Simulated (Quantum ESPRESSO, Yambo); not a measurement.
# MgF2 (Sellaite): one start, several treatments of the self-energy, part 2 of 2

Aim: compare treatments of exchange, screening and correlation for the gap of MgF2 (Sellaite).

Quantum ESPRESSO 7.5 and Yambo 5.3.0; PBE and many-body steps on it, plane waves. Known limits of the many-body steps: not at the basis limit; coarse k mesh.

So far. Step 2 (Empty states on the mesh, 4×4×4 mesh, 296 bands): On this mesh the gap is 7.151 eV. Step 4 (G0W0, Godby-Needs plasmon pole): The gap on the mesh goes from 7.15 eV to 11.12 eV, a correction of +3.97 eV.

## Step 5: One-shot COHSEX

This step: one-shot COHSEX on PBE, plane waves, norm-conserving pseudopotentials.

Contents of gw4.in:

```
HF_and_locXC
gw0
dyson
cohsex
em1s
rim_cut
RandQpts= 1000000
RandGvec= 1 RL
EXXRLvcs= 76 Ry
VXCRLvcs= 304 Ry
Chimod= "HARTREE"
% BndsRnXs
 1 | 135 |
%
NGsBlkXs= 10 Ry
% LongDrXs
 1 | 1 | 1 |
%
% GbndRnge
 1 | 135 |
%
DysSolver= "n"
ExtendOut
% QPkrange
 1 | 1 | 23 | 26 |
%
```

Run with:

```console
> OMP_NUM_THREADS=1 mpirun -n 4 yambo -F gw4.in -J gw4 -C gw4 > gw4.log
```

The program printed:

```text
 Yambo, version 5.3.0

 [02] CORE Variables Setup
 =========================

  [... cell, symmetries and grids as in the set-up ...]

  [02.05] Energies & Occupations
  ==============================

  [X] === General ===
  [X] Electronic Temperature                        :  0.000000  0.000000 [eV K]
  [X] Bosonic    Temperature                        :  0.000000  0.000000 [eV K]
  [X] Finite Temperature mode                       : no
  [X] El. density                                   :  0.73525E+24 [cm-3]
  [X] Fermi Level                                   :  2.412668 [eV]

  [X] === Gaps and Widths ===
  [X] Conduction Band Min                           :  7.151464 [eV]
  [X] Valence Band Max                              :  0.000000 [eV]
  [X] Filled Bands                                  :  24
  [X] Empty Bands                                   :   25  296
  [X] Direct Gap                                    :  7.151464 [eV]
  [X] Direct Gap localized at k                     :  1
  [X] Indirect Gap                                  :  7.151464 [eV]
  [X] Indirect Gap between kpts                     :  1  1
  [X] Last valence band width                       :  0.845480 [eV]
  [X] 1st conduction band width                     :  6.210616 [eV]

 [03] Transferred momenta grid and indexing
 ==========================================

 IBZ Q-points                                      :  21
 BZ  Q-points                                      :   64

 K/Q-points units:
 rlu = crystal or reduced units; cc = cartesian coordinates; iku = interal k-units

 Q [ 1]         [rlu]:  0.000000  0.000000  0.000000
 Q [ 2]         [rlu]:  0.000000  0.000000  0.250000
 Q [ 3]         [rlu]:  0.000000  0.000000 -0.500000
[...]
BZ Q point size factor                           : -1.000000
  X Optical Averaged directions                    : none

 [07] Local Exchange-Correlation + Non-Local Fock
 ================================================

 [VXC] Plane waves :   39381
 [EXS] Plane waves :   4937

 QP @ state[ 1 ] K range:  1  1
 QP @ state[ 1 ] b range:  23  26

 [xc] Functional : Perdew, Burke & Ernzerhof(X)+Perdew, Burke & Ernzerhof(C)
 [xc] LIBXC used to calculate xc functional
  PP Number of Atomic Species                      :  2
  NLCC RL compoments                               :   39381
  PP Number of Atomic Species                      :  2
  NLCC RL compoments                               :   39381

 [xc] E_xc :  -34.71706 [Ha]
      E_xc :  -69.43412 [Ry]

  Local XC kind (lXC) : Perdew, Burke & Ernzerhof(X)+Perdew, Burke & Ernzerhof(C)
  Non-Local XC kind (nlXC) : Hartree-Fock

  Corrections @ K [1] :  [eV]
 <23|nlXC|23> = -30.85452  0.13561E-16 <23|lXC|23> = -23.17976  0.000000
 <24|nlXC|24> = -31.03067  0.84255E-18 <24|lXC|24> = -23.22993  0.000000
 <25|nlXC|25> = -6.598233  0.18208E-18 <25|lXC|25> = -11.04286  0.000000
 <26|nlXC|26> = -5.042689  0.24037E-18 <26|lXC|26> = -10.20882 -0.18882E-15

 [08] Dyson equation: Newton solver
 ==================================

 [Newton] Sc step       :  0.100000 [eV]
 [Newton] Sc steps      :  1

  [08.01] G0W0 (COHSEX)
  =====================

  [  GW  ] Bands range     :   1  26

  QP @ state[ 1 ] K range:  1  1
  QP @ state[ 1 ] b range:  23  26

   Sc Empty Bands                                   : no
   Sc bands terminator                              : no
   Sx RL components                                 :   4937

   QP @ state[ 1 ] K range                          :  1  1
   QP @ state[ 1 ] b range                          :  23  26
   GF WF`s kind                                     : Perdew, Burke & Ernzerhof(X)+Perdew, Burke & Ernzerhof(C)
   Xs energies kind                                 : Perdew, Burke & Ernzerhof(X)+Perdew, Burke & Ernzerhof(C)
   Xs WF`s kind                                     : Perdew, Burke & Ernzerhof(X)+Perdew, Burke & Ernzerhof(C)

 [11] Game Over & Game summary
```

Hardware: 4 MPI ranks of Arm Neoverse V1, shared host.

Numbers from this step:

| Quantity | Value |
| --- | --- |
| quasiparticle gap on the points computed | 12.80 eV |
| starting gap on the mesh | 7.151 eV |
| k of the valence top | 0, 0, 0 |
| k of the conduction bottom | 0, 0, 0 |
| least direct quasiparticle gap on the computed points | 12.80 eV |
| Z at the valence top | 1 |
| Z at the conduction bottom | 1 |

Against G0W0 in Yambo (4×4×4 mesh, 135 bands, screening to 136.1 eV, Godby-Needs plasmon pole), the gap moves by +1.682 eV.

## Step 6: One-shot Hartree-Fock

This step: one-shot Hartree-Fock on PBE, plane waves, norm-conserving pseudopotentials.

Contents of gw5.in:

```
HF_and_locXC
rim_cut
RandQpts= 1000000
RandGvec= 1 RL
EXXRLvcs= 76 Ry
VXCRLvcs= 304 Ry
% QPkrange
 1 | 1 | 23 | 26 |
%
```

Run with:

```console
> OMP_NUM_THREADS=1 mpirun -n 4 yambo -F gw5.in -J gw5 -C gw5 > gw5.log
```

The program printed:

```text
 Yambo, version 5.3.0

 [02] CORE Variables Setup
 =========================

  [... cell, symmetries and grids as in the set-up ...]

  [02.05] Energies & Occupations
  ==============================

  [X] === General ===
  [X] Electronic Temperature                        :  0.000000  0.000000 [eV K]
  [X] Bosonic    Temperature                        :  0.000000  0.000000 [eV K]
  [X] Finite Temperature mode                       : no
  [X] El. density                                   :  0.73525E+24 [cm-3]
[...]
PP Number of Atomic Species                      :  2
  NLCC RL compoments                               :   39381

 [xc] E_xc :  -34.71706 [Ha]
      E_xc :  -69.43412 [Ry]

  Local XC kind (lXC) : Perdew, Burke & Ernzerhof(X)+Perdew, Burke & Ernzerhof(C)
  Non-Local XC kind (nlXC) : Hartree-Fock

  Corrections @ K [1] :  [eV]
 <23|nlXC|23> = -30.85452  0.13561E-16 <23|lXC|23> = -23.17976  0.000000
 <24|nlXC|24> = -31.03067  0.84255E-18 <24|lXC|24> = -23.22993  0.000000
 <25|nlXC|25> = -6.598233  0.18208E-18 <25|lXC|25> = -11.04286  0.000000
 <26|nlXC|26> = -5.042689  0.24037E-18 <26|lXC|26> = -10.20882 -0.18882E-15

 [08] Game Over & Game summary
```

Numbers from this step:

```yaml
quasiparticle_gap_on_the_mesh: 19.40 eV
starting_gap_on_the_mesh: 7.151 eV
k_of_the_valence_top: 0, 0, 0
k_of_the_conduction_bottom: 0, 0, 0
least_direct_quasiparticle_gap_on_the_computed_points: 19.40 eV
```

Against G0W0 in Yambo (4×4×4 mesh, 135 bands, screening to 136.1 eV, Godby-Needs plasmon pole), the gap moves by +8.280 eV.

## Step 7: The runs together

```csv
run,mesh,bands,screening cutoff (eV),DFT gap (eV),gap on the mesh (eV),direct (eV)
"G0W0, Godby-Needs plasmon pole",4×4×4,135,136.1,7.151,11.117,11.117
one-shot COHSEX,4×4×4,135,136.1,7.151,12.799,12.799
one-shot Hartree-Fock,4×4×4,-,-,7.151,19.397,19.397
```

## Step 8: What came out

```yaml
g0w0_godby_needs_plasmon_pole: 11.117 eV
one_shot_cohsex: 12.799 eV
one_shot_hartree_fock: 19.397 eV
known_limits: not at the basis limit; coarse k mesh
```

In words: One-shot COHSEX: +1.682 eV against G0W0, Godby-Needs plasmon pole. One-shot Hartree-Fock: +8.280 eV against G0W0, Godby-Needs plasmon pole. Bare exchange alone opens the gap to 19.40 eV; against G0W0, correlation takes back 8.28 eV. Static COHSEX lies above G0W0: it lacks the factor Z and overstates the Coulomb hole of the filled states. Bands and cutoff are finite, so the gap is not at the basis limit. The miss can reach some tenths of an eV and take either sign; the mesh is an error of its own. The 4×4×4 mesh is coarse for this cell, which bears on the long-range parts of exchange and screening.

[Paths, hosts, dates, memory and timing lines, banners, echoed tables and standing remarks are left out of the program output.]

[Logs are printed without paths, hosts, clocks, repeated set-up lines and the standing remarks that a program may print on its own settings, such as how far it seeks lower states.]

[Runs of the session that timed out or met a known fault of the program may be left out.]

[Hosts, paths, dates, database ids (printed as entryN), source tags and the programs' standing remarks are cut or masked in the printed files.]
